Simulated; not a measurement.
# MgF2 (P4_2/mnm): K_Mg, q = −1

One charge state (−1) of a substitutional impurity in MgF2 (P4_2/mnm), run in a cell of 72 host atoms with 1 Mg taken out and 1 K put in.

Program: an electronic-structure code. Level of theory: plane-wave PAW DFT, PBEsol; relaxation and single points of a defect supercell at fixed charge in a uniform background. Results are calculated unless marked as measured.

### 1. The structure

The cell holds 72 atoms: 23 Mg, 48 F and 1 K. Cell: a = 9.279 Å, b = 9.279 Å, c = 9.191 Å, α = 90.0°, β = 90.0°, γ = 90.0°. It derives from MgF2 (space group P4_2/mnm). Nearest the centre at fractional (0.500, 0.500, 0.667): K68 at 0.00 Å, F15 at 1.99 Å, F71 at 1.99 Å, F28 at 2.00 Å, F54 at 2.00 Å, F34 at 2.00 Å, F48 at 2.00 Å, Mg62 at 3.06 Å. The cell carries charge −1.

As a file:

```xyz
72
Lattice="9.2787 0.0000 0.0000 0.0000 9.2787 0.0000 0.0000 0.0000 9.1909" Properties=species:S:1:pos:R:3 pbc="T T T"
Mg    2.3197    2.3197    1.5318
Mg    0.0000    0.0000    0.0000
F     3.2315    3.2315    0.0000
F     3.7276    0.9118    1.5318
F     1.4079    1.4079    0.0000
F     0.9118    3.7276    1.5318
Mg    2.3197    2.3197    4.5955
Mg    0.0000    0.0000    3.0636
F     3.2315    3.2315    3.0636
F     3.7276    0.9118    4.5955
F     1.4079    1.4079    3.0636
F     0.9118    3.7276    4.5955
Mg    2.3197    2.3197    7.6591
Mg    0.0000    0.0000    6.1273
F     3.2315    3.2315    6.1273
F     3.7276    0.9118    7.6591
F     1.4079    1.4079    6.1273
F     0.9118    3.7276    7.6591
Mg    2.3197    6.9591    1.5318
Mg    0.0000    4.6394    0.0000
F     3.2315    7.8709    0.0000
F     3.7276    5.5512    1.5318
F     1.4079    6.0472    0.0000
F     0.9118    8.3669    1.5318
Mg    2.3197    6.9591    4.5955
Mg    0.0000    4.6394    3.0636
F     3.2315    7.8709    3.0636
F     3.7276    5.5512    4.5955
F     1.4079    6.0472    3.0636
F     0.9118    8.3669    4.5955
Mg    2.3197    6.9591    7.6591
Mg    0.0000    4.6394    6.1273
F     3.2315    7.8709    6.1273
F     3.7276    5.5512    7.6591
F     1.4079    6.0472    6.1273
F     0.9118    8.3669    7.6591
Mg    6.9591    2.3197    1.5318
Mg    4.6394    0.0000    0.0000
F     7.8709    3.2315    0.0000
F     8.3669    0.9118    1.5318
F     6.0472    1.4079    0.0000
F     5.5512    3.7276    1.5318
Mg    6.9591    2.3197    4.5955
Mg    4.6394    0.0000    3.0636
F     7.8709    3.2315    3.0636
F     8.3669    0.9118    4.5955
F     6.0472    1.4079    3.0636
F     5.5512    3.7276    4.5955
Mg    6.9591    2.3197    7.6591
Mg    4.6394    0.0000    6.1273
F     7.8709    3.2315    6.1273
F     8.3669    0.9118    7.6591
F     6.0472    1.4079    6.1273
F     5.5512    3.7276    7.6591
Mg    6.9591    6.9591    1.5318
Mg    4.6394    4.6394    0.0000
F     7.8709    7.8709    0.0000
F     8.3669    5.5512    1.5318
F     6.0472    6.0472    0.0000
F     5.5512    8.3669    1.5318
Mg    6.9591    6.9591    4.5955
Mg    4.6394    4.6394    3.0636
F     7.8709    7.8709    3.0636
F     8.3669    5.5512    4.5955
F     6.0472    6.0472    3.0636
F     5.5512    8.3669    4.5955
Mg    6.9591    6.9591    7.6591
K     4.6394    4.6394    6.1273
F     7.8709    7.8709    6.1273
F     8.3669    5.5512    7.6591
F     6.0472    6.0472    6.1273
F     5.5512    8.3669    7.6591
```

The host's dielectric constants go in as inputs: (2.03, 2.03, 2.06) for the electrons alone, (5.73, 5.73, 4.84) with the ions, from a response run on this crystal (DFPT, PBEsol) at that run's own cell.

The cell's shortest repeat is 9.2 Å.

### 2. Relaxation, PBEsol

Random displacements of about 0.05 Å break the site symmetry at the start, so that the relaxation can reach a distorted minimum if there is one. Forces are taken at one point at (¼, ¼, ¼). The cell holds 1 electron more than the neutral one, with a uniform background that keeps it neutral on the whole.

Contents of qm1.relax/input.yaml:

```yaml
crystal:
  lattice:
    - [4.63936861, 0.0, 0.0]
    - [0.0, 4.63936861, 0.0]
    - [0.0, 0.0, 3.06364118]
  atoms:
    - { symbol: Mg, position: [0.5, 0.5, 0.5] }
    - { symbol: Mg, position: [0.0, 0.0, 0.0] }
    - { symbol: F, position: [0.69653738, 0.69653738, 0.0] }
    - { symbol: F, position: [0.80346262, 0.19653738, 0.5] }
    - { symbol: F, position: [0.30346262, 0.30346262, 0.0] }
    - { symbol: F, position: [0.19653738, 0.80346262, 0.5] }
  supercell: [2, 2, 3]
  defects: [{ substitution: { at: 67, symbol: K } }]
total_charge: -1
basis:
  ecutwfc: 420
  xc_grid: 2
hamiltonian:
  xc: pbesol
  pseudopotentials: { kind: paw, paw: { folder: soft_1 }, xc_functional: pbe }
kpoints:
  mp_grid: { grid: [1, 1, 1], shift: [0.25, 0.25, 0.25] }
scf:
  occupations: { method: fixed }
  max_iter: 80
output:
  forces: true
  charged_corrections: { epsilon: [2.03, 2.03, 2.06], static_epsilon: [5.73, 5.73, 4.84] }
relax:
  f_tol: 0.02
  max_steps: 80
  random_displacement: { amplitude: 0.05, seed: 7308 }
checkpoint:
  write: "../qm1.relax.run"
  compress: false
  write_wavefunctions: true
  write_every: 100000
```

Launch:

```bash
$ dft run input.yaml --threads 4 --pin off --max-ram 15073MiB --backend cpu --events-out ev --progress --plain --runs-dir out
```

Numbers of over 12 decimals in the logs are rounded to 6 here.

The program printed:

```text
[... repeated set-up lines and file paths are left out, and long positions are rounded to six places ...]
Engine: dft, x86_64-unknown-linux-gnu
Pseudopotentials: kind: paw
Pseudopotential: Mg, paw, valence charge 10, recommended cutoff 420 eV (normal), soft_1/Mg.paw
Pseudopotential: F, paw, valence charge 7, recommended cutoff 420 eV (normal), soft_1/F.paw
Pseudopotential: K, paw, valence charge 9, recommended cutoff 420 eV (normal), soft_1/K.paw
Functional definition: PBEsol
  exchange = pbesol_x
  correlation = pbesol_c
Crystal: 72 atoms, lattice volume = 791.292 Å³
Basis set: ecut = 420 eV, 15483 PW (Γ), exchange–correlation on 128×128×128 points (8 copies of the dense FFT grid, shifted against one another)
Bands: 360, of which v1, the nominal top of the filled ones, is band 288 counted from 1 (287 counted from 0)
Symmetry: 1 space group operations
k-points: 1
Non-local potential: Mg, projectors of the file, l = 0: 3, l = 1: 2, l = 2: 1
Non-local potential: F, projectors of the file, l = 0: 2, l = 1: 2, l = 2: 1
Non-local potential: K, projectors of the file, l = 0: 3, l = 1: 2, l = 2: 2
PAW form: soft (Blöchl's): semilocal exchange-correlation on the pseudo side does not see the compensation charge
PAW frozen core: Mg, regenerated for the run's functional, and the local potential with it (the file was generated under x = pbe(κ = 0.804, μ = 0.219515), c = pbe(β = 0.066725))
PAW frozen core: F, regenerated for the run's functional, and the local potential with it (the file was generated under x = pbe(κ = 0.804, μ = 0.219515), c = pbe(β = 0.066725))
PAW frozen core: K, regenerated for the run's functional, and the local potential with it (the file was generated under x = pbe(κ = 0.804, μ = 0.219515), c = pbe(β = 0.066725))
PAW one-centre angular grid: Mg, 110 points (default); XC on 64 Gauss nodes
PAW one-centre angular grid: F, 110 points (default); XC on 64 Gauss nodes
PAW one-centre angular grid: K, 110 points (default); XC on 64 Gauss nodes
Initial density: superposition of atomic densities (chi_scale 0.1, normalization cell, long waves kept (reshape's long-wave potential 0.08 eV rms))
Initial wavefunctions: pseudopotential atomic-orbital guess
Functional: x = pbesol(κ = 0.804, μ = 0.123457), c = pbesol(β = 0.046)
SCF iter   1: F=—  HF=-84047.979737 eV  |F-HF|=—  |Δ(HF+E_count)|=         —  Δρ=1.18e-1  dr2=7.96e1  ethr=3.10e-3  ⟨swp⟩=5.0  Hψ=1065  notcnv=0  defer=69
preconditioner: auto → Resta (q_TF=auto, 2.588 Å⁻¹)  ε∞=3.0  [insulator: Δε(μ)=5.963 eV  Ē_g=18.339 eV  n_scr=250 (ndim 8)  ℏωp=26.1 eV  f_vac=0.003  ε∞_Penn≈3.0]
SCF iter   2: F=—  HF=-84023.742832 eV  |F-HF|=—  |Δ(HF+E_count)|=    2.42e1  Δρ=4.70e-2  dr2=1.66e1  ethr=3.10e-3  ⟨swp⟩=3.0  Hψ=656  notcnv=0  defer=69
SCF iter   3: F=—  HF=-84020.211330 eV  |F-HF|=—  |Δ(HF+E_count)|=    3.53e0  Δρ=1.88e-2  dr2=3.28e0  ethr=2.88e-3  ⟨swp⟩=3.0  Hψ=495  notcnv=0  defer=68
SCF iter   4: F=—  HF=-84019.420918 eV  |F-HF|=—  |Δ(HF+E_count)|=   7.90e-1  Δρ=4.44e-3  dr2=1.79e-1  ethr=5.69e-4  ⟨swp⟩=2.0  Hψ=587  notcnv=0  defer=68
SCF iter   5: F=—  HF=-84019.430413 eV  |F-HF|=—  |Δ(HF+E_count)|=   9.49e-3  Δρ=1.45e-3  dr2=1.21e-2  ethr=3.11e-5  ⟨swp⟩=3.0  Hψ=671  notcnv=0  defer=70
SCF iter   6: F=—  HF=-84019.438607 eV  |F-HF|=—  |Δ(HF+E_count)|=   8.19e-3  Δρ=1.19e-3  dr2=6.12e-3  ethr=2.11e-6  ⟨swp⟩=3.0  Hψ=491  notcnv=0  defer=70
SCF iter   7: F=—  HF=-84019.439423 eV  |F-HF|=—  |Δ(HF+E_count)|=   8.15e-4  Δρ=1.52e-4  dr2=1.13e-4  ethr=1.06e-6  ⟨swp⟩=3.0  Hψ=462  notcnv=0  defer=70
SCF iter   8: F=—  HF=-84019.439601 eV  |F-HF|=—  |Δ(HF+E_count)|=   1.78e-4  Δρ=3.67e-5  dr2=8.60e-6  ethr=1.97e-8  ⟨swp⟩=2.0  Hψ=488  notcnv=0  defer=70
SCF iter   9: F=-84019.439611 eV  HF=-84019.439613 eV  |F-HF|=1.90e-6  |Δ(HF+E_count)|=   1.19e-5  Δρ=2.64e-5  dr2=3.01e-6  ethr=1.49e-9  ⟨swp⟩=4.0  Hψ=1088  notcnv=0
SCF 1 converged in 9 iterations: F = -84019.439611 eV  dr2 = 3.01e-6
  greatest PAW one-centre occupation: 1.000 electrons in one spin orbital (limit 2), on the Mg atom at site 66 (counted from 0), in its partial waves of l = 0
relax step   1: F+E_penalty+E_count = -84019.43961069 eV  Δ(F+E_penalty+E_count) = +0.000e0 eV  max|allowed force component| = 5.701e0 eV/Å  Δτ_max = 0.0000 Å  (9 SCF iters, dr2 threshold 1.00e-5 eV, accepted)
[... the SCF cycles and remarks between the steps are left out from here to the last step ...]
relax step   2: F+E_penalty+E_count = -84023.63038052 eV  Δ(F+E_penalty+E_count) = -4.191e0 eV  max|allowed force component| = 2.345e0 eV/Å  Δτ_max = 0.1952 Å  (6 SCF iters, dr2 threshold 1.00e-4 eV, accepted)
relax step   3: F+E_penalty+E_count = -84024.97899588 eV  Δ(F+E_penalty+E_count) = -1.349e0 eV  max|allowed force component| = 6.940e-1 eV/Å  Δτ_max = 0.2000 Å  (6 SCF iters, dr2 threshold 1.00e-4 eV, accepted)
relax step   4: F+E_penalty+E_count = -84025.11716019 eV  Δ(F+E_penalty+E_count) = -1.382e-1 eV  max|allowed force component| = 5.464e-2 eV/Å  Δτ_max = 0.0728 Å  (5 SCF iters, dr2 threshold 4.22e-5 eV, accepted)
relax step   5: F+E_penalty+E_count = -84025.11931313 eV  Δ(F+E_penalty+E_count) = -2.153e-3 eV  max|allowed force component| = 2.394e-2 eV/Å  Δτ_max = 0.0147 Å  (6 SCF iters, accepted)
SCF iter   1: F=—  HF=-84025.118104 eV  |F-HF|=—  |Δ(HF+E_count)|=         —  Δρ=3.54e-4  dr2=6.73e-4  ethr=9.06e-7  ⟨swp⟩=4.0  Hψ=694  notcnv=0  defer=70
SCF iter   2: F=—  HF=-84025.117939 eV  |F-HF|=—  |Δ(HF+E_count)|=   1.65e-4  Δρ=1.69e-4  dr2=1.35e-4  ethr=1.17e-7  ⟨swp⟩=2.0  Hψ=586  notcnv=0  defer=68
SCF iter   3: F=—  HF=-84025.117914 eV  |F-HF|=—  |Δ(HF+E_count)|=   2.55e-5  Δρ=3.31e-5  dr2=5.62e-6  ethr=2.34e-8  ⟨swp⟩=2.0  Hψ=519  notcnv=0  defer=68
SCF iter   4: F=—  HF=-84025.119454 eV  |F-HF|=—  |Δ(HF+E_count)|=   1.54e-3  Δρ=1.63e-5  dr2=1.18e-6  ethr=9.76e-10  ⟨swp⟩=2.0  Hψ=557  notcnv=0  defer=68
SCF iter   5: F=-84025.119453 eV  HF=-84025.119453 eV  |F-HF|=3.05e-8  |Δ(HF+E_count)|=   1.42e-7  Δρ=3.71e-6  dr2=8.91e-8  ethr=1.74e-11  ⟨swp⟩=3.0  Hψ=1319  notcnv=0
SCF 6 converged in 5 iterations: F = -84025.119453 eV  dr2 = 8.91e-8
relax step   6: F+E_penalty+E_count = -84025.11945346 eV  Δ(F+E_penalty+E_count) = -1.403e-4 eV  max|allowed force component| = 8.909e-4 eV/Å  Δτ_max = 0.0059 Å  (5 SCF iters, accepted)
NSCF: frozen V_eff on 1 k-points
the band table was solved once a step of the walk had ended and its energy, with any forces and stress, was formed, with the checks that follow a solve (1513 applications of the Hamiltonian). They found nothing against the state; [...]
SCF converged after 5 iterations
Free energy (F): -84025.119453 eV
Harris-Foulkes:  -84025.119453 eV  (|F-HF|=3.05e-8)
Internal energy: -84025.119453 eV  (E = F + TS)
E sigma→0 (E₀):  -84025.119453 eV
Fermi energy:    2.448952 eV
--- Per-component energies (eV) ---
  E_band       = -9571.029882
  E_kinetic    = 11459.883491
  E_local      = -65671.806386  (includes V_loc(G=0)·N_el)
  E_nonlocal   = 8711.343894
  E_hartree    = 23068.608135
  E_xc         = -4428.414123
  E_vxc        = -5711.782504  (∫ρ·V_xc dr)
  E_paw        = -16946.974132  (= ΣΔE_a)
  E_vpaw       = -4495.917261  (= ΣTr[D̂ρ^β])
  E_aug_tail   = 0.029450  (compensation charges beyond the density's cutoff)
  E_ewald      = -40221.288749
  E_core_change = 3.498966  (= ΣΔE_core)
  E_smearing   = -0.000000  (= −TS)
  E_closure    = -0.000000  (closes the sum)
  E_deformation_potential = -13.028610  (in the stress; not in F)
  Σ components = -84025.119453   (vs F -84025.119453, Δ=0.00e0)
--- Forces (eV/Å), atoms counted from 1 ---
  atom   1  Mg     0.00009589    -0.00005500     0.00008892
  atom   2  Mg     0.00018176    -0.00016993     0.00043306
  [... 12 atoms left out ...]
  atom  15  F      0.00069565    -0.00013012     0.00023426
  [... 12 atoms left out ...]
  atom  28  F     -0.00002679    -0.00029513    -0.00051441
  [... 5 atoms left out ...]
  atom  34  F      0.00026306    -0.00029876     0.00036519
  atom  35  F     -0.00025636     0.00008376    -0.00006221
  [... 12 atoms left out ...]
  atom  48  F     -0.00033509     0.00045342    -0.00006521
  [... 5 atoms left out ...]
  atom  54  F     -0.00005006     0.00039791     0.00015923
  [... 1 atom left out ...]
  atom  56  Mg    -0.00015112     0.00021580     0.00009035
  [... 5 atoms left out ...]
  atom  62  Mg     0.00008692     0.00027601    -0.00014408
  [... 5 atoms left out ...]
  atom  68  K     -0.00049998     0.00052434     0.00015282
  [... 2 atoms left out ...]
  atom  71  F     -0.00039520    -0.00088785    -0.00027207
  [... 1 atom left out ...]
  max |Σ_I F_I| component: 2.20e-4 eV/Å
--- Charged-cell corrections in eV (Makov–Payne, q = -1.000 e, ε = [5.730, 5.730, 4.840]) ---
  F (periodic)     = -84025.119453  (uncorrected; the corrections below are reported, never added to it)
  E_corr1          = +0.406973  (monopole, q²α_M/2ε̄L, of the cell on which ε is isotropic)
  F Makov-Payne    = -84024.712481  (F + E_corr1; no measured alignment; for a localised charge, not one spread in a band: unchecked)
  no potential alignment in this run, which stands beside a crystal: run the host's input off dft write-host-input, and read the two finished runs by dft place-levels (neither reads a slab, a wire or a sheet, whose cell leaves a vacuum)
--- Band table (eV) ---
  k-point 0: bands = ["-68.3676", "-68.3675", "-68.3097", "-68.3084", [... 352 left out ...] "17.9269", "17.9540", "17.9880", "18.0442"]
--- Relaxed structure (6 steps of the walk, 6 accepted, 0 SCFs on fresh bases) ---
  F+E_penalty+E_count = -84025.11945346 eV   max|allowed force component| = 8.909e-4 eV/Å
  atoms:
    - { symbol: Mg, position: [0.251000, 0.251487, 0.166766] }
    - { symbol: Mg, position: [-6.825680636706866e-5, 0.000296, 0.001732] }
    [... 12 atoms left out ...]
    - { symbol: F, position: [0.326182, 0.327210, 0.666766] }
    [... 12 atoms left out ...]
    - { symbol: F, position: [0.388632, 0.611591, 0.463214] }
    [... 5 atoms left out ...]
    - { symbol: F, position: [0.388634, 0.611597, 0.870330] }
    - { symbol: F, position: [0.152530, 0.652362, 0.666772] }
    [... 12 atoms left out ...]
    - { symbol: F, position: [0.611383, 0.388818, 0.462727] }
    [... 5 atoms left out ...]
    - { symbol: F, position: [0.611393, 0.388829, 0.870811] }
    [... 1 atom left out ...]
    - { symbol: Mg, position: [0.499884, 0.500347, 0.004150] }
    [... 5 atoms left out ...]
    - { symbol: Mg, position: [0.499874, 0.500339, 0.329389] }
    [... 5 atoms left out ...]
    - { symbol: K, position: [0.500399, 0.499831, 0.666770] }
    [... 2 atoms left out ...]
    - { symbol: F, position: [0.673037, 0.674032, 0.666776] }
    [... 1 atom left out ...]
```

Wall time 76 s (4 threads of AMD EPYC 7R13 (Zen 3), shared host); peak memory 1.9 GiB; 4.6 min of CPU time.

The steps of the relaxation:

```csv
step,energy less that of the first step (eV),largest force component (eV/Å)
1,0.0000,5.7009
2,-4.1908,2.3453
3,-5.5394,0.6940
4,-5.6775,0.0546
5,-5.6797,0.0239
6,-5.6798,0.0009
```

The atoms that moved most (Å, from the sites as typed, ahead of the random displacement, the mean shift of all atoms taken out):

```csv
atom,dx,dy,dz,length
F48,0.123,-0.123,-0.344,0.385
F54,0.123,-0.123,0.343,0.385
F34,-0.121,0.121,0.339,0.380
F28,-0.121,0.121,-0.339,0.380
F71,0.199,0.204,0.000,0.285
F15,-0.204,-0.198,0.000,0.285
F47,0.070,-0.098,-0.036,0.126
F39,0.098,-0.070,0.036,0.126
```

The largest force component ends at 0.0009 eV/Å, within the tolerance of 0.02 eV/Å. The energy fell by 5.68 eV, counted from the randomly displaced start.

Neighbours of K68 at the end:

```csv
atom,distance (Å)
F15,2.276
F71,2.276
F54,2.375
F48,2.375
F28,2.377
F34,2.377
Mg56,3.101
Mg62,3.101
```

(Part 1 of 2 ends here.)

[Logs are printed without paths, hosts, clocks, repeated set-up lines and the standing remarks that a program may print on its own settings, such as how far it seeks lower states.]

[Hosts, paths, dates, database ids (printed as entryN), source tags and the programs' standing remarks are cut or masked in the printed files.]

[A defect's name tells the site on which it was built; relaxed atoms can leave that site.]

[For some hosts the program warned that the k-mesh of the response run may be too coarse for force constants and the static dielectric constant; such warnings are not shown here.]
